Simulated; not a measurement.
# GaN (F-43m): P_Ga, q = +1

Aim: the structure, spin and electronic states of P_Ga in GaN (F-43m) with charge +1. The model is a cell of 54 host atoms with 1 Ga taken out and 1 P put in.

Program: an electronic-structure code. Level of theory: plane-wave PAW DFT, r2SCAN; relaxation and single points of a defect supercell at fixed charge in a uniform background. Results are calculated unless marked as measured.

### 1. Set-up

The cell holds 54 atoms: 26 Ga, 27 N and 1 P. Its edges and angles: a = 9.542 Å, b = 9.542 Å, c = 9.542 Å, α = 60.0°, β = 60.0°, γ = 60.0°. It derives from GaN (space group F-43m). Nearest the centre at fractional (0.333, 0.667, 0.667): P35 at 0.00 Å, N30 at 1.95 Å, N18 at 1.95 Å, N34 at 1.95 Å, N36 at 1.95 Å, Ga33 at 3.18 Å, Ga51 at 3.18 Å, Ga29 at 3.18 Å. The cell carries charge +1.

Coordinates:

```xyz
54
Lattice="0.0000 6.7473 6.7473 6.7473 0.0000 6.7473 6.7473 6.7473 0.0000" Properties=species:S:1:pos:R:3 pbc="T T T"
Ga    0.0000    0.0000    0.0000
N     1.1245    1.1245    1.1245
Ga    2.2491    2.2491    0.0000
N     3.3736    3.3736    1.1245
Ga    4.4982    4.4982    0.0000
N     5.6227    5.6227    1.1245
Ga    2.2491    0.0000    2.2491
N     3.3736    1.1245    3.3736
Ga    4.4982    2.2491    2.2491
N     5.6227    3.3736    3.3736
Ga    6.7473    4.4982    2.2491
N     7.8718    5.6227    3.3736
Ga    4.4982    0.0000    4.4982
N     5.6227    1.1245    5.6227
Ga    6.7473    2.2491    4.4982
N     7.8718    3.3736    5.6227
Ga    8.9964    4.4982    4.4982
N    10.1209    5.6227    5.6227
Ga    0.0000    2.2491    2.2491
N     1.1245    3.3736    3.3736
Ga    2.2491    4.4982    2.2491
N     3.3736    5.6227    3.3736
Ga    4.4982    6.7473    2.2491
N     5.6227    7.8718    3.3736
Ga    2.2491    2.2491    4.4982
N     3.3736    3.3736    5.6227
Ga    4.4982    4.4982    4.4982
N     5.6227    5.6227    5.6227
Ga    6.7473    6.7473    4.4982
N     7.8718    7.8718    5.6227
Ga    4.4982    2.2491    6.7473
N     5.6227    3.3736    7.8718
Ga    6.7473    4.4982    6.7473
N     7.8718    5.6227    7.8718
P     8.9964    6.7473    6.7473
N    10.1209    7.8718    7.8718
Ga    0.0000    4.4982    4.4982
N     1.1245    5.6227    5.6227
Ga    2.2491    6.7473    4.4982
N     3.3736    7.8718    5.6227
Ga    4.4982    8.9964    4.4982
N     5.6227   10.1209    5.6227
Ga    2.2491    4.4982    6.7473
N     3.3736    5.6227    7.8718
Ga    4.4982    6.7473    6.7473
N     5.6227    7.8718    7.8718
Ga    6.7473    8.9964    6.7473
N     7.8718   10.1209    7.8718
Ga    4.4982    4.4982    8.9964
N     5.6227    5.6227   10.1209
Ga    6.7473    6.7473    8.9964
N     7.8718    7.8718   10.1209
Ga    8.9964    8.9964    8.9964
N    10.1209   10.1209   10.1209
```

Known beforehand: the electronic dielectric constant, 6.00, and the static one, 10.56, computed on the host (DFPT, PBEsol, on the r2SCAN cell), and a cell off the functional's own equilibrium shifts the ionic part.

The cell's shortest repeat is 9.5 Å.

The run is spin-polarised, with the moment locked to 1 μB.

### 2. Relaxation, r2SCAN

Each atom starts 0.05 Å or so off its site in a random direction: a symmetric start keeps its symmetry, and would miss off-centre moves and Jahn–Teller distortions. Forces are taken on a 2×2×2 shifted mesh. The cell holds 1 electron fewer than the neutral one, with a uniform background that keeps it neutral on the whole. The electron count is odd, so at least one spin is unpaired; this run locks the moment at 1 μB.

qp1_M1.relax/input.yaml

```yaml
crystal:
  lattice:
    - [0.0, 2.24909694, 2.24909694]
    - [2.24909694, 0.0, 2.24909694]
    - [2.24909694, 2.24909694, 0.0]
  atoms:
    - { symbol: Ga, position: [0.0, 0.0, 0.0] }
    - { symbol: "N", position: [0.25, 0.25, 0.25] }
  supercell: [3, 3, 3]
  defects: [{ substitution: { at: 34, symbol: P } }]
total_charge: 1
basis:
  ecutwfc: 500
  xc_grid: 2
hamiltonian:
  xc: r2scan
  pseudopotentials: { kind: paw, paw: { folder: soft_1 } }
kpoints:
  mp_grid: { grid: [2, 2, 2], shift: [0.5, 0.5, 0.5] }
magnetization:
  spin_polarized: true
  initial_magnetization: 1
  spin_locking: { lock_magnetization: hard }
scf:
  occupations: { method: fixed }
  max_iter: 100
output:
  forces: true
  charged_corrections: { epsilon: 6.0, static_epsilon: 10.56 }
relax:
  f_tol: 0.02
  max_steps: 80
  random_displacement: { amplitude: 0.05, seed: 6653 }
checkpoint:
  write: "../qp1_M1.relax.run"
  compress: false
  write_wavefunctions: true
  write_every: 100000
```

The run is started by

```
dft run input.yaml --threads 4 --pin off --max-ram 15073MiB --backend cpu --events-out ev --progress --plain --runs-dir out
```

Numbers of over 12 decimals in the logs are rounded to 6 here.

The log of the run:

```text
[... repeated set-up lines and file paths are left out, and long positions are rounded to six places ...]
Warning: This run holds its total moment fixed (magnetization.spin_locking.lock_magnetization: hard) and mixes its density by anderson or broyden (scf.mixing.algorithm, typed or taken by auto). [...]
Engine: dft, aarch64-unknown-linux-gnu
Pseudopotentials: kind: paw
Pseudopotential: Ga, paw, valence charge 13, recommended cutoff 500 eV (meta_gga), soft_1/Ga.paw
Pseudopotential: N, paw, valence charge 5, recommended cutoff 500 eV (meta_gga), soft_1/N.paw
Pseudopotential: P, paw, valence charge 5, recommended cutoff 500 eV (meta_gga), soft_1/P.paw
Functional definition: r2SCAN
  parameter k0 = 0.174
  parameter k1 = 0.065
  parameter a1 = 4.9479
  exchange = r2scan_x(k0 = k0, k1 = k1, a1 = a1)
  correlation = r2scan_c
Crystal: 54 atoms, lattice volume = 614.353 Å³
Basis set: ecut = 500 eV, 15593 PW (Γ), exchange–correlation on 144×144×144 points (8 copies of the dense FFT grid, shifted against one another)
Bands: 293, of which v1, the nominal top of the filled ones, is band 239 counted from 1 (238 counted from 0)
Symmetry: 1 space group operations
k-points: 4 of 8 (time reversal used)
Non-local potential: Ga, projectors of the file, l = 0: 2, l = 1: 2, l = 2: 3, l = 3: 1
Non-local potential: N, projectors of the file, l = 0: 2, l = 1: 2, l = 2: 1
Non-local potential: P, projectors of the file, l = 0: 2, l = 1: 2, l = 2: 1
PAW form: soft (Blöchl's): semilocal exchange-correlation on the pseudo side does not see the compensation charge
PAW frozen core: Ga, regenerated for the run's functional (the file was generated under x = pbe(κ = 0.804, μ = 0.219515), c = pbe(β = 0.066725))
PAW frozen core: N, regenerated for the run's functional (the file was generated under x = pbe(κ = 0.804, μ = 0.219515), c = pbe(β = 0.066725))
PAW frozen core: P, regenerated for the run's functional (the file was generated under x = pbe(κ = 0.804, μ = 0.219515), c = pbe(β = 0.066725))
PAW one-centre angular grid: Ga, 590 points (default); XC on 160 Gauss nodes
PAW one-centre angular grid: N, 302 points (default); XC on 160 Gauss nodes
PAW one-centre angular grid: P, 302 points (default); XC on 160 Gauss nodes
Initial density: superposition of atomic densities (chi_scale 0.1, normalization cell, long waves kept (reshape's long-wave potential 0.21 eV rms))
Starting moments: Σ|m| = 1 μB on 54 of 54 sites
Initial wavefunctions: pseudopotential atomic-orbital guess
Functional: x = r2scan, c = r2scan; τ floored in thin density (d = 2e-4 eV/Å³)
SCF iter   1: F=—  HF=-109756.813061 eV  |F-HF|=—  |Δ(HF+E_count)|=         —  Δρ=6.36e-2 (↑6.12e-2 ↓6.36e-2)  dr2=9.16e1  dr2_τ=1.95e0  dr2_m=2.52e-2  M=1.000 μB ∫|m|=1.035 μB  β_m=1.20  ethr=3.10e-3  ⟨swp⟩=5.0  Hψ=6327  notcnv=0  defer=392
preconditioner: auto → Resta (q_TF=auto, 2.616 Å⁻¹)  ε∞=4.3  [insulator: Δε(μ)=0.550 eV  Ē_g=18.015 eV  n_scr=168 (ndim 8)  ℏωp=32.7 eV  f_vac=0.000  ε∞_Penn≈4.3]
spin=Collinear: Resta preconditioning applied to the charge; magnetization (m = ρ↑ − ρ↓) channel mixes plain (no charge-response kernel on spin).
SCF iter   2: F=—  HF=-109740.888052 eV  |F-HF|=—  |Δ(HF+E_count)|=    1.59e1  Δρ=3.93e-2 (↑3.93e-2 ↓3.89e-2)  dr2=3.09e1  dr2_τ=1.15e-1  dr2_m=3.26e-2  M=1.000 μB ∫|m|=1.079 μB  β_m=1.20  ethr=3.10e-3  ⟨swp⟩=2.9  Hψ=4492  notcnv=0  defer=414  κ⁻¹=1.0e0(r=1)
SCF iter   3: F=—  HF=-109737.039874 eV  |F-HF|=—  |Δ(HF+E_count)|=    3.85e0  Δρ=1.77e-2 (↑1.73e-2 ↓1.77e-2)  dr2=4.22e0  dr2_τ=2.65e-2  dr2_m=4.74e-3  M=1.000 μB ∫|m|=1.259 μB  β_m=1.20  ethr=3.10e-3  ⟨swp⟩=3.5  Hψ=5506  notcnv=0  defer=412  κ⁻¹=6.1e-2(r=2)
SCF iter   4: F=—  HF=-109736.796088 eV  |F-HF|=—  |Δ(HF+E_count)|=   2.44e-1  Δρ=1.01e-2 (↑1.01e-2 ↓9.87e-3)  dr2=1.45e0  dr2_τ=1.23e-2  dr2_m=9.50e-4  M=1.000 μB ∫|m|=1.177 μB  β_m=1.20  ethr=8.85e-4  ⟨swp⟩=2.5  Hψ=2580  notcnv=0  defer=420  κ⁻¹=9.5e-3(r=3)
SCF iter   5: F=—  HF=-109736.687517 eV  |F-HF|=—  |Δ(HF+E_count)|=   1.09e-1  Δρ=2.61e-3 (↑2.61e-3 ↓2.25e-3)  dr2=1.01e-1  dr2_τ=1.04e-3  dr2_m=1.37e-3  M=1.000 μB ∫|m|=1.147 μB  β_m=1.20  ethr=3.04e-4  ⟨swp⟩=2.5  Hψ=3249  notcnv=0  defer=420  κ⁻¹=8.1e-4(r=4)
SCF iter   6: F=—  HF=-109736.726118 eV  |F-HF|=—  |Δ(HF+E_count)|=   3.86e-2  Δρ=2.00e-3 (↑1.82e-3 ↓2.00e-3)  dr2=4.18e-2  dr2_τ=2.46e-4  dr2_m=2.23e-4  M=1.000 μB ∫|m|=1.142 μB  β_m=1.20  ethr=2.12e-5  ⟨swp⟩=3.0  Hψ=3254  notcnv=0  defer=420  κ⁻¹=3.0e-4(r=5)
SCF iter   7: F=—  HF=-109736.748718 eV  |F-HF|=—  |Δ(HF+E_count)|=   2.26e-2  Δρ=1.06e-3 (↑1.06e-3 ↓9.33e-4)  dr2=1.14e-2  dr2_τ=7.03e-5  dr2_m=1.28e-4  M=1.000 μB ∫|m|=1.139 μB  β_m=1.20  ethr=8.76e-6  ⟨swp⟩=2.9  Hψ=3254  notcnv=0  defer=420  κ⁻¹=1.1e-4(r=6)
SCF iter   8: F=—  HF=-109736.752922 eV  |F-HF|=—  |Δ(HF+E_count)|=   4.20e-3  Δρ=2.76e-4 (↑2.61e-4 ↓2.76e-4)  dr2=1.14e-3  dr2_τ=8.30e-6  dr2_m=3.47e-5  M=1.000 μB ∫|m|=1.134 μB  β_m=1.20  ethr=2.39e-6  ⟨swp⟩=2.0  Hψ=3870  notcnv=0  defer=420  κ⁻¹=2.5e-5(r=7)
SCF iter   9: F=—  HF=-109736.753047 eV  |F-HF|=—  |Δ(HF+E_count)|=   1.25e-4  Δρ=1.16e-4 (↑1.14e-4 ↓1.16e-4)  dr2=2.32e-4  dr2_τ=1.63e-6  dr2_m=3.64e-6  M=1.000 μB ∫|m|=1.136 μB  β_m=1.20  ethr=2.40e-7  ⟨swp⟩=2.5  Hψ=4269  notcnv=0  defer=420  κ⁻¹=4.9e-6(r=8)
SCF iter  10: F=—  HF=-109736.753287 eV  |F-HF|=—  |Δ(HF+E_count)|=   2.40e-4  Δρ=5.85e-5 (↑5.85e-5 ↓5.79e-5)  dr2=3.85e-5  dr2_τ=3.81e-7  dr2_m=1.08e-6  M=1.000 μB ∫|m|=1.137 μB  β_m=1.20  ethr=4.86e-8  ⟨swp⟩=2.1  Hψ=3849  notcnv=0  defer=420  κ⁻¹=1.3e-6(r=8)
SCF iter  11: F=—  HF=-109736.753384 eV  |F-HF|=—  |Δ(HF+E_count)|=   9.72e-5  Δρ=3.41e-5 (↑3.34e-5 ↓3.41e-5)  dr2=1.02e-5  dr2_τ=1.19e-7  dr2_m=2.46e-7  M=1.000 μB ∫|m|=1.136 μB  β_m=1.20  ethr=2.10e-9  ⟨swp⟩=4.4  Hψ=7041  notcnv=0  κ⁻¹=2.8e-6(r=8)
SCF iter  12: F=-109736.753418 eV  HF=-109736.753411 eV  |F-HF|=6.72e-6  |Δ(HF+E_count)|=   2.69e-5  Δρ=1.95e-5 (↑1.95e-5 ↓1.95e-5)  dr2=3.93e-6  dr2_τ=3.70e-8  dr2_m=2.17e-8  M=1.000 μB ∫|m|=1.136 μB  ethr=2.10e-9  ⟨swp⟩=4.0  Hψ=6634  notcnv=0
SCF 1 converged in 12 iterations: F = -109736.753418 eV  dr2 = 3.93e-6
  greatest PAW one-centre occupation: 0.994 electrons in one spin orbital (limit 2), on the Ga atom at site 12 (counted from 0), in its partial waves of l = 2
relax step   1: F+E_penalty+E_count = -109736.75341805 eV  Δ(F+E_penalty+E_count) = +0.000e0 eV  max|allowed force component| = 2.185e0 eV/Å  Δτ_max = 0.0000 Å  (12 SCF iters, dr2 threshold 1.00e-5 eV, accepted)
[... the SCF cycles and remarks between the steps are left out from here to the last step ...]
[...]
SCF iter   2: F=—  HF=-109739.575039 eV  |F-HF|=—  |Δ(HF+E_count)|=   1.02e-4  Δρ=9.19e-5 (↑9.19e-5 ↓8.99e-5)  dr2=7.62e-5  dr2_τ=2.80e-7  dr2_m=1.79e-8  M=1.000 μB ∫|m|=1.088 μB  β_m=1.20  ethr=3.89e-8  ⟨swp⟩=2.0  Hψ=4372  notcnv=0  defer=415  κ⁻¹=1.0e0(r=1)
SCF iter   3: F=—  HF=-109739.574977 eV  |F-HF|=—  |Δ(HF+E_count)|=   6.13e-5  Δρ=5.18e-5 (↑5.02e-5 ↓5.18e-5)  dr2=2.49e-5  dr2_τ=8.21e-8  dr2_m=6.76e-9  M=1.000 μB ∫|m|=1.088 μB  β_m=1.20  ethr=1.60e-8  ⟨swp⟩=2.0  Hψ=2275  notcnv=0  defer=413  κ⁻¹=1.1e-1(r=2)
SCF iter   4: F=—  HF=-109739.574976 eV  |F-HF|=—  |Δ(HF+E_count)|=   1.54e-6  Δρ=8.69e-6 (↑8.63e-6 ↓8.69e-6)  dr2=2.12e-6  dr2_τ=9.77e-9  dr2_m=4.31e-9  M=1.000 μB ∫|m|=1.088 μB  β_m=1.20  ethr=5.21e-9  ⟨swp⟩=2.0  Hψ=3838  notcnv=0  defer=414  κ⁻¹=4.7e-3(r=3)
SCF iter   5: F=—  HF=-109739.574976 eV  |F-HF|=—  |Δ(HF+E_count)|=   6.18e-7  Δρ=5.49e-6 (↑5.49e-6 ↓5.27e-6)  dr2=9.28e-7  dr2_τ=2.83e-9  dr2_m=1.78e-9  M=1.000 μB ∫|m|=1.088 μB  β_m=1.20  ethr=4.45e-10  ⟨swp⟩=2.2  Hψ=2586  notcnv=0  defer=414  κ⁻¹=1.7e-3(r=4)
SCF iter   6: F=—  HF=-109739.574977 eV  |F-HF|=—  |Δ(HF+E_count)|=   2.57e-7  Δρ=3.03e-6 (↑2.60e-6 ↓3.03e-6)  dr2=2.26e-7  dr2_τ=1.16e-9  dr2_m=1.56e-9  M=1.000 μB ∫|m|=1.088 μB  β_m=1.20  ethr=1.94e-10  ⟨swp⟩=2.0  Hψ=3844  notcnv=0  defer=414  κ⁻¹=5.4e-4(r=5)
SCF iter   7: F=—  HF=-109739.574977 eV  |F-HF|=—  |Δ(HF+E_count)|=   4.19e-8  Δρ=1.02e-6 (↑1.02e-6 ↓8.93e-7)  dr2=1.87e-8  dr2_τ=1.29e-10  dr2_m=5.27e-10  M=1.000 μB ∫|m|=1.088 μB  β_m=1.20  ethr=2.10e-11  ⟨swp⟩=4.0  Hψ=6741  notcnv=0  κ⁻¹=1.2e-4(r=6)
SCF iter   8: F=-109739.574977 eV  HF=-109739.574977 eV  |F-HF|=1.52e-8  |Δ(HF+E_count)|=   1.15e-8  Δρ=5.91e-7 (↑5.91e-7 ↓5.72e-7)  dr2=6.57e-9  dr2_τ=5.11e-11  dr2_m=2.79e-11  M=1.000 μB ∫|m|=1.088 μB  ethr=3.93e-12  ⟨swp⟩=2.1  Hψ=4285  notcnv=0
SCF 8 converged in 8 iterations: F = -109739.574977 eV  dr2 = 6.57e-9
relax step   8: F+E_penalty+E_count = -109739.57497672 eV  Δ(F+E_penalty+E_count) = -1.838e-4 eV  max|allowed force component| = 1.210e-2 eV/Å  Δτ_max = 0.0020 Å  (8 SCF iters, accepted)
NSCF: frozen V_eff on 4 k-points
the band table was solved once a step of the walk had ended and its energy, with any forces and stress, was formed, with the checks that follow a solve (9200 applications of the Hamiltonian). They found nothing against the state; [...]
iter 1 solved again at ethr=1.39e-12 eV; its pass at ethr=3.10e-3 eV (dr2=6.63e-9 eV) is discarded
SCF iter   1: F=—  HF=-109739.574977 eV  |F-HF|=—  |Δ(HF+E_count)|=         —  Δρ=5.92e-7 (↑5.92e-7 ↓5.73e-7)  dr2=6.56e-9  dr2_τ=5.11e-11  dr2_m=2.77e-11  M=1.000 μB ∫|m|=1.088 μB  β_m=1.20  ethr=1.39e-12  ⟨swp⟩=2.0  Hψ=8358  notcnv=0
SCF iter   2: F=-109739.574977 eV  HF=-109739.574977 eV  |F-HF|=8.40e-9  |Δ(HF+E_count)|=   8.80e-9  Δρ=4.42e-7 (↑4.35e-7 ↓4.42e-7)  dr2=3.75e-9  dr2_τ=2.52e-11  dr2_m=1.54e-12  M=1.000 μB ∫|m|=1.088 μB  ethr=1.37e-12  ⟨swp⟩=2.0  Hψ=4284  notcnv=0
SCF 9 converged in 2 iterations: F = -109739.574977 eV  dr2 = 3.75e-9
NSCF: frozen V_eff on 4 k-points
the band table was solved once a step of the walk had ended and its energy, with any forces and stress, was formed, with the checks that follow a solve (7049 applications of the Hamiltonian). They found nothing against the state; [...]
SCF converged after 2 iterations
Stability not checked: this state was not tested for a lower state beside it, because the mixer in use, unlike msr1, does not test its closes by its own steps (another_mixer; see scf.mixing.algorithm and scf.lower_state_search)
Magnetization: 1.0000 μB (239.0000 up, 238.0000 down)
Absolute magnetization: 1.0506 μB (∫|ρ↑−ρ↓|, with the PAW one-centre terms)
Spin contamination: 0.0004 ħ² per cell (⟨S²⟩ above its minimum at these occupations)
Per-site moments (μB) at R_I (Å): [(0.000770131, 0.800481), (0.012664, 0.799677), (0.00078094, 0.800591), [... 51 left out ...]
Free energy (F): -109739.574977 eV
Harris-Foulkes:  -109739.574977 eV  (|F-HF|=8.40e-9)
Internal energy: -109739.574977 eV  (E = F + TS)
E sigma→0 (E₀):  -109739.574977 eV
Fermi energy:    12.505039 (↑ 12.935419, ↓ 9.295734) eV
--- Per-component energies (eV) ---
  E_band       = -405.348086
  E_kinetic    = 6440.034414
  E_local      = -37391.814197  (includes V_loc(G=0)·N_el)
  E_nonlocal   = -1319.925113
  E_hartree    = 23605.275137
  E_xc         = -3130.187537
  E_vxc        = -3777.378639  (∫ρ·V_xc dr)
  E_paw        = -56365.590400  (= ΣΔE_a)
  E_vpaw       = -11772.905250  (= ΣTr[D̂ρ^β])
  E_aug_tail   = 0.000547  (compensation charges beyond the density's cutoff)
  E_vtau       = 206.091186  (kinetic-family band-sum trace: ∫τ·v_τ [+ j·A + Jᵃ·Aᵃ] dr)
  E_ewald      = -41559.499038
  E_core_change = -17.868791  (= ΣΔE_core)
  E_smearing   = -0.000000  (= −TS)
  E_closure    = 0.000000  (closes the sum)
  E_deformation_potential = 17.991449  (in the stress; not in F)
  Σ components = -109739.574977   (vs F -109739.574977, Δ=0.00e0)
--- Forces (eV/Å), atoms counted from 1 ---
  atom   1  Ga    -0.00286280    -0.00013442    -0.00039060
  atom   2  N     -0.00073646    -0.00029670     0.00008239
  [... 14 atoms left out ...]
  atom  17  Ga     0.00214584     0.00129247     0.00151470
  atom  18  N      0.00553740    -0.00030460     0.00046891
  [... 6 atoms left out ...]
  atom  25  Ga    -0.00108692    -0.00475895     0.00375066
  [... 3 atoms left out ...]
  atom  29  Ga     0.00133515     0.00143627     0.00146748
  atom  30  N     -0.00485341     0.00543565    -0.00161269
  [... 2 atoms left out ...]
  atom  33  Ga     0.00307853     0.00273666     0.00127278
  atom  34  N     -0.00551722    -0.00429960     0.00294848
  atom  35  P     -0.00096522    -0.00281144    -0.00216661
  atom  36  N      0.01218242     0.00970251     0.00581795
  [... 10 atoms left out ...]
  atom  47  Ga     0.00411141    -0.00527930    -0.00099434
  [... 7 atoms left out ...]
  max |Σ_I F_I| component: 4.45e-3 eV/Å
--- Charged-cell corrections in eV (Makov–Payne, q = +1.000 e, ε = 10.560) ---
  F (periodic)     = -109739.574977  (uncorrected; the corrections below are reported, never added to it)
  E_corr1          = +0.231646  (monopole, q²α_M/2εL)
  F Makov-Payne    = -109739.343331  (F + E_corr1; no measured alignment; for a localised charge, not one spread in a band: unchecked)
  no potential alignment in this run, which stands beside a crystal: run the host's input off dft write-host-input, and read the two finished runs by dft place-levels (neither reads a slab, a wire or a sheet, whose cell leaves a vacuum)
--- Band table (eV; the first three rows and the last of 8) ---
  k-point 0 ↑: bands = ["-9.2451", "-7.1373", "-6.8238", "-6.7882", [... 285 left out ...] "18.7793", "18.8893", "19.0816", "19.0819"]
  k-point 1 ↑: bands = ["-9.2405", "-7.0509", "-6.9138", "-6.8211", [... 285 left out ...] "18.3779", "18.8162", "18.9487", "19.1033"]
  [... further k-points left out ...]
--- Relaxed structure (8 steps of the walk, 8 accepted, 0 SCFs on fresh bases) ---
  F+E_penalty+E_count = -109739.57497672 eV   max|allowed force component| = 1.210e-2 eV/Å
  atoms:
    - { symbol: Ga, position: [-8.34741786184262e-5, 0.000318, 0.000593] }
    - { symbol: N, position: [0.083790, 0.082969, 0.083251] }
    [... 14 atoms left out ...]
    - { symbol: Ga, position: [0.002441, 0.663832, 0.664111] }
    - { symbol: N, position: [0.115763, 0.738924, 0.739214] }
    [... 6 atoms left out ...]
    - { symbol: Ga, position: [0.331779, 0.334523, 0.002640] }
    [... 3 atoms left out ...]
    - { symbol: Ga, position: [0.331744, 0.334535, 0.664124] }
    - { symbol: N, position: [0.406819, 0.447883, 0.739234] }
    [... 2 atoms left out ...]
    - { symbol: Ga, position: [0.331756, 0.663855, 0.334779] }
    - { symbol: N, position: [0.406849, 0.738958, 0.448155] }
    - { symbol: P, position: [0.334075, 0.666172, 0.666442] }
    - { symbol: N, position: [0.406948, 0.739021, 0.739246] }
    [... 10 atoms left out ...]
    - { symbol: Ga, position: [0.670253, 0.334515, 0.664170] }
    [... 7 atoms left out ...]
```

The job ended after 19 min (4 threads of Arm Neoverse V1, shared host; peak memory 6 GiB).

Step by step:

| step | energy less that of the first step (eV) | largest force component (eV/Å) |
| --- | --- | --- |
| 1 | 0.0000 | 2.1847 |
| 2 | -1.3931 | 1.3607 |
| 3 | -2.1695 | 0.7992 |
| 4 | -2.2756 | 0.7937 |
| 5 | -2.5814 | 1.8138 |
| 6 | -2.8152 | 0.1378 |
| 7 | -2.8214 | 0.0304 |
| 8 | -2.8216 | 0.0121 |

The atoms that moved most (Å, from the sites as typed, ahead of the random displacement, the mean shift of all atoms taken out):

| atom | dx | dy | dz | length |
| --- | --- | --- | --- | --- |
| N30 | 0.143 | -0.143 | 0.143 | 0.247 |
| N34 | 0.143 | 0.143 | -0.142 | 0.247 |
| N18 | -0.143 | 0.143 | 0.142 | 0.247 |
| N36 | -0.142 | -0.142 | -0.141 | 0.245 |
| Ga17 | -0.032 | -0.004 | -0.004 | 0.032 |
| Ga29 | -0.004 | -0.031 | -0.004 | 0.032 |
| Ga33 | -0.004 | -0.004 | -0.031 | 0.032 |
| Ga53 | -0.031 | 0.004 | 0.004 | 0.032 |

The largest force component ends at 0.0121 eV/Å, within the tolerance of 0.02 eV/Å. The energy fell by 2.82 eV, counted from the randomly displaced start.

Neighbours of P35 at the end:

| atom | distance (Å) |
| --- | --- |
| N34 | 1.701 |
| N30 | 1.701 |
| N18 | 1.701 |
| N36 | 1.703 |
| Ga21 | 3.186 |
| Ga5 | 3.186 |
| Ga31 | 3.186 |
| Ga51 | 3.186 |
| Ga47 | 3.186 |
| Ga13 | 3.186 |
| Ga25 | 3.186 |
| Ga53 | 3.187 |
| Ga23 | 3.187 |
| Ga29 | 3.187 |
| Ga17 | 3.187 |
| Ga33 | 3.187 |

[end of part 1 of 2]

[Logs are printed without paths, hosts, clocks, repeated set-up lines and the standing remarks that a program may print on its own settings, such as how far it seeks lower states.]

[Hosts, paths, dates, database ids (printed as entryN), source tags and the programs' standing remarks are cut or masked in the printed files.]

[A defect's name tells the site on which it was built; relaxed atoms can leave that site.]

[For some hosts the program warned that the k-mesh of the response run may be too coarse for force constants and the static dielectric constant; such warnings are not shown here.]
